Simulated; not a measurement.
## Mn3ZnN: parallel and opposed starts

Does Mn3ZnN prefer parallel or opposed moments?

Main program and level: unnamed code; PBEsol; plane-wave spin-polarised DFT, collinear, default PAW files, self-consistent single point.

In doubt: warnings of the run leave room for a lower electronic state, so energies may not be the lowest and differences between runs may mislead.

### 1. The structure

Symmetry: Pm-3m, No. 221, cubic system. The conventional cell has a = 3.902 Å, b = 3.902 Å, c = 3.902 Å, α = 90.00°, β = 90.00°, γ = 90.00°. Nearest to Mn lie 2 N at 1.95 Å. Nearest to Zn lie 12 Mn at 2.76 Å. Nearest to N lie 6 Mn at 1.95 Å. Farther neighbours and most contacts between anions are not listed.

### 2. Start 1: ferro +++

The first start has every moment pointing the same way.

input.yaml reads:

```yaml
crystal:
  lattice:
    - [3.902, 0.0, 0.0]
    - [0.0, 3.902, 0.0]
    - [0.0, 0.0, 3.902]
  atoms:
    - { symbol: Mn, position: [0.0, 0.5, 0.5], spin: 3.5 }
    - { symbol: Mn, position: [0.5, 0.0, 0.5], spin: 3.5 }
    - { symbol: Mn, position: [0.5, 0.5, 0.0], spin: 3.5 }
    - { symbol: Zn, position: [0.0, 0.0, 0.0] }
    - { symbol: "N", position: [0.5, 0.5, 0.5] }
magnetization:
  spin_polarized: true
kpoints:
  mp_grid: { grid: [10, 10, 10] }
hamiltonian:
  xc: pbesol
scf:
  occupations: { method: fermi_dirac, width: 0.15 }
checkpoint:
  write: ground.run
  compress: false
  write_wavefunctions: false
  write_every: 100000
```

Run with:

```bash
> dft run input.yaml --threads 4 --pin off --max-ram 8192MiB --backend cpu --events-out ev --progress --plain --runs-dir out
```

Numbers of over 12 decimals in the logs are rounded to 6 here.

Log:

```text
band count auto-derived: 45 (N_el = 62.0; filled up to band 31; 44 by the electrons, moments and atoms)
Engine: dft, aarch64-unknown-linux-gnu
Pseudopotentials: kind: paw
Pseudopotential: Mn, paw, valence charge 15, recommended cutoff 420 eV (normal), Mn.paw
Pseudopotential: Zn, paw, valence charge 12, recommended cutoff 420 eV (normal), Zn.paw
Pseudopotential: N, paw, valence charge 5, recommended cutoff 420 eV (normal), N.paw
Functional definition: PBEsol
  exchange = pbesol_x
  correlation = pbesol_c
Crystal: 5 atoms, lattice volume = 59.410 Å³
Basis set: ecut = 420 eV, 1189 PW (Γ)
Bands: 45, of which v1, the nominal top of the filled ones, is band 31 counted from 1 (30 counted from 0)
Symmetry: 48 space group operations
Space group: Pm-3m (ITA 221), of the structure as read, at distance tolerance 3.9e-5 Å
Magnetic group: BNS 221.92 (UNI 1594), of the structure as read, at distance tolerance 3.9e-5 Å
k-points: 56 of 1000
Non-local potential: Mn, projectors of the file, l = 0: 3, l = 1: 2, l = 2: 3, l = 3: 1
Non-local potential: Zn, projectors of the file, l = 0: 2, l = 1: 2, l = 2: 3, l = 3: 1
Non-local potential: N, projectors of the file, l = 0: 2, l = 1: 2, l = 2: 1
PAW form: soft (Blöchl's): semilocal exchange-correlation on the pseudo side does not see the compensation charge
PAW frozen core: Mn, regenerated for the run's functional, and the local potential with it (the file was generated under x = pbe(κ = 0.804, μ = 0.219515), c = pbe(β = 0.066725))
PAW frozen core: Zn, regenerated for the run's functional, and the local potential with it (the file was generated under x = pbe(κ = 0.804, μ = 0.219515), c = pbe(β = 0.066725))
PAW frozen core: N, regenerated for the run's functional, and the local potential with it (the file was generated under x = pbe(κ = 0.804, μ = 0.219515), c = pbe(β = 0.066725))
PAW one-centre angular grid: Mn, 590 points (default); XC on 64 Gauss nodes
PAW one-centre angular grid: Zn, 590 points (default); XC on 64 Gauss nodes
PAW one-centre angular grid: N, 110 points (default); XC on 64 Gauss nodes
Initial density: superposition of atomic densities (chi_scale 0.1, normalization cell, long waves kept (reshape's long-wave potential 0.02 eV rms))
Starting moments: Σ|m| = 10.5 μB on 3 of 5 sites
Initial wavefunctions: pseudopotential atomic-orbital guess
Functional: x = pbesol(κ = 0.804, μ = 0.123457), c = pbesol(β = 0.046)
iter 1 solved again at ethr=8.50e-4 eV; its pass at ethr=3.10e-3 eV (dr2=5.27e-1 eV) is discarded
SCF iter   1: F=—  HF=-15264.713451 eV  |F-HF|=—  |Δ(HF+E_count)|=         —  Δρ=6.74e-2 (↑6.74e-2 ↓5.49e-2)  dr2=5.26e-1  dr2_m=1.85e0  M=7.521 μB ∫|m|=7.973 μB  β_m=0.30  ethr=8.50e-4  ⟨swp⟩=1.1  Hψ=23549  notcnv=0
Mixer restart at iter 1: flushing history
preconditioner: auto → Kerker (q_TF=auto, 2.748 Å⁻¹)  [metal: Δε(μ)=0.009 eV  Ē_g=9.437 eV  σ=0.150 eV  W_gap=0.01  n_scr=18 (ndim 8)  ℏωp=29.7 eV  f_vac=0.000  D(μ)=5.68/eV (n_scr^D=80)]
spin=Collinear: Kerker preconditioning applied to the charge; magnetization (m = ρ↑ − ρ↓) channel mixes plain (no charge-response kernel on spin).
SCF iter   2: F=—  HF=-15264.887435 eV  |F-HF|=—  |Δ(HF+E_count)|=   1.74e-1  Δρ=3.53e-2 (↑3.17e-2 ↓3.53e-2)  dr2=3.13e-1  dr2_m=4.91e-1  M=7.872 μB ∫|m|=8.371 μB  β_m=0.45  ethr=8.48e-4  ⟨swp⟩=2.0  Hψ=8295  notcnv=0
SCF iter   3: F=—  HF=-15266.307515 eV  |F-HF|=—  |Δ(HF+E_count)|=    1.42e0  Δρ=2.46e-2 (↑1.69e-2 ↓2.46e-2)  dr2=2.25e-1  dr2_m=2.03e-1  M=7.589 μB ∫|m|=8.156 μB  β_m=0.70  ethr=5.05e-4  ⟨swp⟩=2.6  Hψ=9539  notcnv=0  defer=191
SCF iter   4: F=—  HF=-15266.732980 eV  |F-HF|=—  |Δ(HF+E_count)|=         —  Δρ=1.59e-2 (↑1.59e-2 ↓1.10e-2)  dr2=6.44e-2  dr2_m=8.44e-2  M=6.986 μB ∫|m|=7.616 μB  β_m=0.70  ethr=3.63e-4  ⟨swp⟩=2.6  Hψ=9241  notcnv=0  defer=191
Mixer restart at iter 4: flushing history
SCF iter   5: F=—  HF=-15266.730267 eV  |F-HF|=—  |Δ(HF+E_count)|=   2.71e-3  Δρ=5.84e-3 (↑5.47e-3 ↓5.84e-3)  dr2=1.40e-2  dr2_m=1.55e-2  M=6.925 μB ∫|m|=7.555 μB  β_m=0.85  ethr=1.04e-4  ⟨swp⟩=2.5  Hψ=9852  notcnv=0  defer=198
SCF iter   6: F=—  HF=-15266.753783 eV  |F-HF|=—  |Δ(HF+E_count)|=   2.35e-2  Δρ=1.35e-2 (↑1.35e-2 ↓5.71e-3)  dr2=2.93e-2  dr2_m=4.81e-2  M=6.594 μB ∫|m|=7.222 μB  β_m=0.45  ethr=2.26e-5  ⟨swp⟩=2.5  Hψ=8764  notcnv=0  defer=192  recentre
SCF iter   7: F=—  HF=-15266.739664 eV  |F-HF|=—  |Δ(HF+E_count)|=   1.41e-2  Δρ=2.83e-3 (↑2.45e-3 ↓2.83e-3)  dr2=2.45e-3  dr2_m=3.49e-3  M=6.777 μB ∫|m|=7.404 μB  β_m=0.78  ethr=2.26e-5  ⟨swp⟩=2.4  Hψ=9895  notcnv=0  defer=198
SCF iter   8: F=—  HF=-15266.740605 eV  |F-HF|=—  |Δ(HF+E_count)|=   9.41e-4  Δρ=7.09e-4 (↑6.16e-4 ↓7.09e-4)  dr2=2.56e-4  dr2_m=1.49e-4  M=6.640 μB ∫|m|=7.264 μB  β_m=0.73  ethr=3.95e-6  ⟨swp⟩=2.0  Hψ=7551  notcnv=0  defer=195
SCF iter   9: F=—  HF=-15266.740526 eV  |F-HF|=—  |Δ(HF+E_count)|=   7.88e-5  Δρ=4.67e-4 (↑3.39e-4 ↓4.67e-4)  dr2=7.57e-5  dr2_m=5.75e-5  M=6.637 μB ∫|m|=7.261 μB  β_m=0.79  ethr=4.13e-7  ⟨swp⟩=2.0  Hψ=6822  notcnv=0  defer=195
SCF iter  10: F=—  HF=-15266.740535 eV  |F-HF|=—  |Δ(HF+E_count)|=   8.52e-6  Δρ=1.43e-4 (↑1.43e-4 ↓6.54e-5)  dr2=1.01e-5  dr2_m=3.14e-6  M=6.626 μB ∫|m|=7.249 μB  β_m=0.85  ethr=1.22e-7  ⟨swp⟩=2.0  Hψ=6775  notcnv=0  defer=195
SCF iter  11: F=—  HF=-15266.740539 eV  |F-HF|=—  |Δ(HF+E_count)|=   4.02e-6  Δρ=1.92e-5 (↑1.92e-5 ↓1.79e-5)  dr2=6.30e-7  dr2_m=1.26e-8  M=6.626 μB ∫|m|=7.249 μB  β_m=0.93  ethr=1.62e-8  ⟨swp⟩=2.1  Hψ=7129  notcnv=0  defer=195
SCF iter  12: F=—  HF=-15266.740539 eV  |F-HF|=—  |Δ(HF+E_count)|=   1.62e-7  Δρ=3.29e-6 (↑3.29e-6 ↓3.14e-6)  dr2=2.66e-8  dr2_m=2.96e-10  M=6.627 μB ∫|m|=7.250 μB  β_m=0.96  ethr=1.02e-9  ⟨swp⟩=2.0  Hψ=6870  notcnv=0  defer=195
SCF iter  13: F=-15266.740539 eV  HF=-15266.740539 eV  |F-HF|=2.95e-8  |Δ(HF+E_count)|=   8.25e-9  Δρ=4.95e-6 (↑4.95e-6 ↓3.24e-6)  dr2=3.31e-8  dr2_m=4.59e-10  M=6.627 μB ∫|m|=7.250 μB  ethr=4.29e-11  ⟨swp⟩=1.7  Hψ=13137  notcnv=0
SCF 1 converged in 13 iterations: F = -15266.740539 eV  dr2 = 3.31e-8
  greatest PAW one-centre occupation: 1.001 electrons in one spin orbital (limit 2), on the Mn atom at site 0 (counted from 0), in its partial waves of l = 1
WARN: an SCF from ferrimagnetic starting moments (-3.50, 3.50, 3.50, 0.00, 0.00 Bohr magnetons, atom by atom) was not made, by what the run has read of turns of its moments that order reads lower: the deck asks for what bars it, or types moments that do (magnetization.spin_polarized, in the input reference, names some of the keys), or the run goes by scf.lower_state_search: light, the default, which as a rule tries one only behind a close that has lost an order of both signs, or on which an open d or half-filled 4f shell of a PAW file has lost a moment that was set nearer to Hund's than to what is left; [rest of the remark cut]
SCF converged after 13 iterations
Magnetization: 6.6274 μB (34.3137 up, 27.6863 down)
Absolute magnetization: 7.2487 μB (∫|ρ↑−ρ↓|, with the PAW one-centre terms)
Spin contamination: 0.1219 ħ² per cell (⟨S²⟩ above its minimum at these occupations)
Per-site moments (μB) at R_I (Å): [(1.990798, 0.804788), (1.990798, 0.804788), (1.990798, 0.804788), (-0.082457, 1.138141), (-0.113343, 0.804788)]
Free energy (F): -15266.740539 eV
Harris-Foulkes:  -15266.740539 eV  (|F-HF|=2.95e-8)
Internal energy: -15266.335270 eV  (E = F + TS)
E sigma→0 (E₀):  -15266.537904 eV
Entropy (-TS):   -0.405269 eV (-81.054 meV/atom)
Fermi energy:    14.870832 eV
--- Per-component energies (eV) ---
  E_band       = -593.140056
  E_kinetic    = 1177.595925
  E_local      = -7289.663648  (includes V_loc(G=0)·N_el)
  E_nonlocal   = 1389.175912
  E_hartree    = 2999.944871
  E_xc         = -533.975509
  E_vxc        = -564.043023  (∫ρ·V_xc dr)
  E_paw        = -5723.079388  (= ΣΔE_a)
  E_vpaw       = -1306.079575  (= ΣTr[D̂ρ^β])
  E_aug_tail   = -0.000161  (compensation charges beyond the density's cutoff)
  E_ewald      = -7287.667677
  E_core_change = 1.334405  (= ΣΔE_core)
  E_smearing   = -0.405269  (= −TS)
  E_closure    = 0.000000  (closes the sum)
  Σ components = -15266.740539   (vs F -15266.740539, Δ=0.00e0)
```

Run time: 9.6 s. Hardware: 4 threads of Arm Neoverse V1, shared host; peak memory 0.57 GiB; 36 s of CPU time.

In the SCF lines HF is the Harris–Foulkes energy and dr2 the Hartree energy of the density residual, in eV; the loop may stop once dr2 is under the threshold and the program's other checks hold. Hψ counts applications of the Hamiltonian.

Site moment by atom:

| atom | site moment (μB) |
| --- | --- |
| Mn1 | 1.99 |
| Mn2 | 1.99 |
| Mn3 | 1.99 |
| Zn4 | -0.08 |
| N5 | -0.11 |

The run ends ferromagnetic, with moments up to 1.99 μB.

### 3. Order 2, typed as ferri ++−

Opposed moments come next; the k mesh has the same density, so that energies compare.

input.yaml, the sections that differ from step 2:

```yaml
crystal:
  lattice:
    - [3.902, 0.0, 0.0]
    - [0.0, 3.902, 0.0]
    - [0.0, 0.0, 3.902]
  atoms:
    - { symbol: Mn, position: [0.0, 0.5, 0.5], spin: 3.5 }
    - { symbol: Mn, position: [0.5, 0.0, 0.5], spin: 3.5 }
    - { symbol: Mn, position: [0.5, 0.5, 0.0], spin: -3.5 }
    - { symbol: Zn, position: [0.0, 0.0, 0.0] }
    - { symbol: "N", position: [0.5, 0.5, 0.5] }
output:
  write_density: true
  write_potential: true
  elf: true
  volumetric_format: npy
# magnetization, kpoints, hamiltonian, scf, checkpoint: as in step 2
```

Log:

```text
[...]
Crystal: 5 atoms, lattice volume = 59.410 Å³
Basis set: ecut = 420 eV, 1189 PW (Γ)
Bands: 45, of which v1, the nominal top of the filled ones, is band 31 counted from 1 (30 counted from 0)
Symmetry: 16 space group operations
[...]
k-points: 126 of 1000
[...]
Starting moments: Σ|m| = 10.5 μB on 3 of 5 sites
[...]
SCF iter  16: F=-15266.843203 eV  HF=-15266.843203 eV  |F-HF|=2.31e-8  |Δ(HF+E_count)|=   2.03e-9  Δρ=3.36e-6 (↑3.36e-6 ↓2.48e-6)  dr2=2.45e-8  dr2_m=1.76e-10  M=1.177 μB ∫|m|=7.240 μB  ethr=1.96e-11  ⟨swp⟩=6.8  Hψ=41809  notcnv=0
SCF 1 converged in 16 iterations: F = -15266.843203 eV  dr2 = 2.45e-8
[...]
WARN: an SCF from ferromagnetic starting moments (3.50, 3.50, 3.50, 0.00, 0.00 Bohr magnetons, atom by atom) was not made, by what the run has read of turns of its moments that order reads lower: the deck asks for what bars it, or types moments that do (magnetization.spin_polarized, in the input reference, names some of the keys), or the run goes by scf.lower_state_search: light, the default, which as a rule tries one only behind a close that has lost an order of both signs, or on which an open d or half-filled 4f shell of a PAW file has lost a moment that was set nearer to Hund's than to what is left; [rest of the remark cut]
SCF converged after 16 iterations
Magnetization: 1.1773 μB (31.5887 up, 30.4113 down)
Absolute magnetization: 7.2491 μB (∫|ρ↑−ρ↓|, with the PAW one-centre terms)
[...]
Per-site moments (μB) at R_I (Å): [(1.763711, 0.804788), (1.763711, 0.804788), (-2.408650, 0.804788), (-0.031418, 1.138141), (-0.026872, 0.804788)]
Free energy (F): -15266.843203 eV
[...]
Internal energy: -15266.466929 eV  (E = F + TS)
E sigma→0 (E₀):  -15266.655066 eV
Entropy (-TS):   -0.376274 eV (-75.255 meV/atom)
Fermi energy:    14.875816 eV
[...]
--- Band table (eV; the first three rows and the last of 252) ---
  k-point 0 ↑: bands = [... 27 lower, 13.7190, 13.7190, 13.9145, 14.8974, 14.9995, 15.7474, 15.9033, 16.2731, ... 10 higher]
  k-point 1 ↑: bands = [... 27 lower, 13.6879, 13.6879, 13.9153, 14.7536, 14.9996, 15.6816, 15.8864, 16.3059, ... 10 higher]
  k-point 2 ↑: bands = [... 27 lower, 13.6238, 13.6238, 13.9180, 14.2813, 14.9999, 15.4866, 15.8419, 16.3964, ... 10 higher]
  k-point 125 ↓: bands = [... 27 lower, 13.4567, 13.6515, 14.1874, 14.4607, 14.4607, 16.1406, 16.1924, 16.1924, ... 10 higher]
```

Elapsed: 27 s, on 4 threads; peak memory 0.79 GiB.

Site moment by atom:

| atom | site moment (μB) |
| --- | --- |
| Mn1 | 1.76 |
| Mn2 | 1.76 |
| Mn3 | -2.41 |
| Zn4 | -0.03 |
| N5 | -0.03 |

The run ends ferrimagnetic, with moments up to 2.41 μB, 20.5 meV an atom below the first run in free energy.

Spin density in the ac plane at fractional y = 0.500, with atoms of Mn and N within 0.2 Å of it.

Ten even steps from '_' (-5.0 e/Å³) to '@' (3.7 e/Å³), each cell a mean:
```
++++++++++==::..--==++++++++
++++++++++++======++++++++++
++++++++++++++++++++++++++++
++++++++++++++++++++++++++++
****++++++++++++++++++++****
%%##**++++++++++++++++++**##
@@##**++++++++++++++++++**%%
@@##**++++++++++++++++++**%%
##****++++++++++++++++++****
**++++++++++++++++++++++++++
++++++++++++++++++++++++++++
++++++++++++++++++++++++++++
++++++++++==--::--++++++++++
++++++++++==..__::==++++++++
```
Columns run along a (3.9 Å), rows up along c (3.9 Å). Atoms in or near the plane, at fractional coordinates: Mn at (0.00, 0.50), Mn at (0.50, 0.00), N at (0.50, 0.50).

Valence density in the ac plane at fractional y = 0.500, with atoms of Mn and N within 0.2 Å of it. It is the smooth field of the valence electrons, not physical close to the nuclei.

Ten even steps from '0' (0 e/Å³) to '9' (25 e/Å³), each cell a mean:
```
00000257410000
00000022100000
00000000000000
00000000000000
11000000000001
63100011000014
96100011100027
74100011100015
21000000000002
00000000000000
00000000000000
00000011100000
00000146310000
00000279610000
```
Columns run along a (3.9 Å), rows up along c (3.9 Å). Atoms in or near the plane, at fractional coordinates: Mn at (0.00, 0.50), Mn at (0.50, 0.00), N at (0.50, 0.50).

ELF in the ac plane at fractional y = 0.500, with atoms of Mn and N within 0.2 Å of it. It is the smooth field of the valence electrons, not physical close to the nuclei.

Ten even steps from '0' (0.10) to '9' (0.89), each cell a mean:
```
22212589741122
22211356420122
11110012101211
11012344321101
53104788862024
87315864783147
98416830484169
97315853684158
65204888873035
21012456542012
01111111101111
12210234310122
22211578741122
22112699851122
```
Columns run along a (3.9 Å), rows up along c (3.9 Å). Atoms in or near the plane, at fractional coordinates: Mn at (0.00, 0.50), Mn at (0.50, 0.00), N at (0.50, 0.50).

### 4. Order 3, typed as antiferro q=(0,1/2,1/2) +−+−+−

Wavevectors q are in fractions of the reciprocal vectors of the first cell as typed.

The cell is doubled to 10 atoms to hold this order.

input.yaml, the sections that differ from step 3:

```yaml
crystal:
  lattice:
    - [3.902, 0.0, 0.0]
    - [0.0, 7.804, 0.0]
    - [0.0, 3.902, 3.902]
  atoms:
    - { symbol: Mn, position: [0.0, 0.0, 0.5], spin: 3.5 }
    - { symbol: Mn, position: [0.0, 0.5, 0.5], spin: -3.5 }
    - { symbol: Mn, position: [0.5, 0.75, 0.5], spin: 3.5 }
    - { symbol: Mn, position: [0.5, 0.25, 0.5], spin: -3.5 }
    - { symbol: Mn, position: [0.5, 0.25, 0.0], spin: 3.5 }
    - { symbol: Mn, position: [0.5, 0.75, 0.0], spin: -3.5 }
    - { symbol: Zn, position: [0.0, 0.0, 0.0] }
    - { symbol: Zn, position: [0.0, 0.5, 0.0] }
    - { symbol: "N", position: [0.5, 0.0, 0.5] }
    - { symbol: "N", position: [0.5, 0.5, 0.5] }
kpoints:
  mp_grid: { grid: [10, 5, 10] }
# magnetization, hamiltonian, scf, checkpoint: as in step 3
# output: removed
```

Log:

```text
[...]
Crystal: 10 atoms, lattice volume = 118.821 Å³
Basis set: ecut = 420 eV, 2369 PW (Γ)
Bands: 88, of which v1, the nominal top of the filled ones, is band 62 counted from 1 (61 counted from 0)
Symmetry: 4 space group operations
[...]
k-points: 108 of 500 (time reversal used)
[...]
Starting moments: Σ|m| = 21 μB on 6 of 10 sites
[...]
Per-site moments (μB) at R_I (Å): [(2.354452, 0.804788), (-2.354452, 0.804788), (1.933700, 0.804788), (-1.933700, 0.804787), (1.933700, 0.804788), (-1.933700, 0.804788), (0.00318075, 1.138141), (-0.00318075, 1.138141), (-0.022798, 0.804788), (0.022798, 0.804787)]
Free energy (F): -30533.771308 eV
[...]
Internal energy: -30533.073456 eV  (E = F + TS)
E sigma→0 (E₀):  -30533.422382 eV
Entropy (-TS):   -0.697851 eV (-69.785 meV/atom)
Fermi energy:    14.904442 eV
[...]
[key lines of the parts left out:]
SCF converged after 15 iterations
Magnetization: 0.0000 μB (62.0000 up, 62.0000 down)
```

It took 92 s on 4 threads; peak memory 1.6 GiB; 6 min of CPU time.

Site moment by atom:

| atom | site moment (μB) |
| --- | --- |
| Mn1 | 2.35 |
| Mn2 | -2.35 |
| Mn3 | 1.93 |
| Mn4 | -1.93 |
| Mn5 | 1.93 |
| Mn6 | -1.93 |
| Zn7 | 0.00 |
| Zn8 | 0.00 |
| N9 | -0.02 |
| N10 | 0.02 |

The run ends antiferromagnetic, with moments up to 2.35 μB, 29.0 meV an atom below the first run in free energy.

(Part 1 of 2 ends here.)

[Logs and program files are shortened in this print: banners, set-up blocks, solver, clock and traceback lines can be left out without a mark of their own.]

[Logs are printed without paths, hosts, clocks, repeated set-up lines and the standing remarks that a program may print on its own settings, such as how far it seeks lower states.]

[Hosts, paths, dates, database ids (printed as entryN), source tags and the programs' standing remarks are cut or masked in the printed files.]

[Where a cell is said to come from a database of computed structures, the database is the Materials Project.]
